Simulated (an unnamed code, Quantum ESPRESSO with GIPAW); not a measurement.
# K3YF6: telling polymorphs apart by 19F NMR

All values are calculated: GIPAW with PBEsol, plane-wave PAW files from pslibrary 1.0.0 recipes, without spin-orbit coupling (Quantum ESPRESSO with GIPAW, a patched development version). To turn shieldings into shifts, lines fitted to measured solids are used. 19F: δ = (90.6 − σ) / 1.258, zero at CFCl3, fitted to 14 measured values, from BaF2, BaLiF3, CdF2, InF3, K3YF6, KF, LiF, MgF2 and NaF and others, with a scatter of 7.1 ppm r.m.s. (CaF2, LaF3 and ScF3 fall off this line, as semilocal functionals put their cations' empty d or f shells too low, and are left out), on σ without the shape term. Kinds of site that fitted badly were split off after the misses were seen, so the scatter is that of the points kept. Spans are on the shift scale, from tensors without the shape term.

Some cells are computed entries of the Materials Project and may be hypothetical forms.

2 structures of K3YF6 from crystal databases, some of which may be hypothetical or stable only far from ambient conditions:

```csv
form,space group,atoms in the primitive cell,its edges (Å),geometry,F sites
A,P2_1/c,20,"6.28, 6.57, 10.78",atoms relaxed,bound to YK3 (4 atoms); bound to YK4 (4 atoms); bound to YK3 (4 atoms)
B,Fm-3m,10,"6.67, 6.67, 6.67",atoms relaxed,bound to YK5 (6 atoms)
```

One of them gives these 19F lines:

```csv
δ_iso (ppm),relative area,span (ppm)
-81.1,1,175.4
-83.2,1,190.8
-90.5,1,185.8
```

Simulated spectrum: 19F MAS at 30 kHz, 7.05 T (282.5 MHz), lines broadened by 2 ppm; rigid lattice, with dipolar and J couplings left out. Its lines over 1.5 % of the strongest:

```csv
δ (ppm),area
25.1,0.08
23.0,0.10
15.6,0.10
-81.1,1.00
-83.2,0.97
-90.5,0.97
-187.2,0.06
-189.3,0.07
-196.7,0.07
-293.4,0.02
-295.5,0.02
-302.9,0.02
```

**Question.** Which form is it?

Form A (P2_1/c). The calculated lines of all forms:

```csv
form,δ_iso (ppm),relative area,span (ppm)
A,-81.1,1,175.4
A,-83.2,1,190.8
A,-90.5,1,185.8
B,-103.7,1,204.4
```

What tells it apart: from B, the number of sites (3 against 1).

Measured cost of this study's runs, whether or not they are used above (PBEsol, K3YF6), on shared hosts:

| program | run | atoms | k-mesh | cutoff | hardware | wall time |
| --- | --- | --- | --- | --- | --- | --- |
| unnamed code | SCF and fields at the nuclei | 10 | 3×3×3 | 420 eV | 4 threads of Intel Xeon 6975P-C (Granite Rapids) | 0.84 s |
| unnamed code | SCF and fields at the nuclei | 20 | 4×3×2 | 420 eV | 8 threads of Arm Neoverse V2 | 2.7 s |

Each time is that of one step. Some steps read the files of earlier runs, which need not all be listed here.

[Logs are printed without paths, hosts, clocks, repeated set-up lines and the standing remarks that a program may print on its own settings, such as how far it seeks lower states.]

[Hosts, paths, dates, database ids (printed as entryN), source tags and the programs' standing remarks are cut or masked in the printed files.]

[This study's Quantum ESPRESSO runs used a patched development version (8.0dev).]
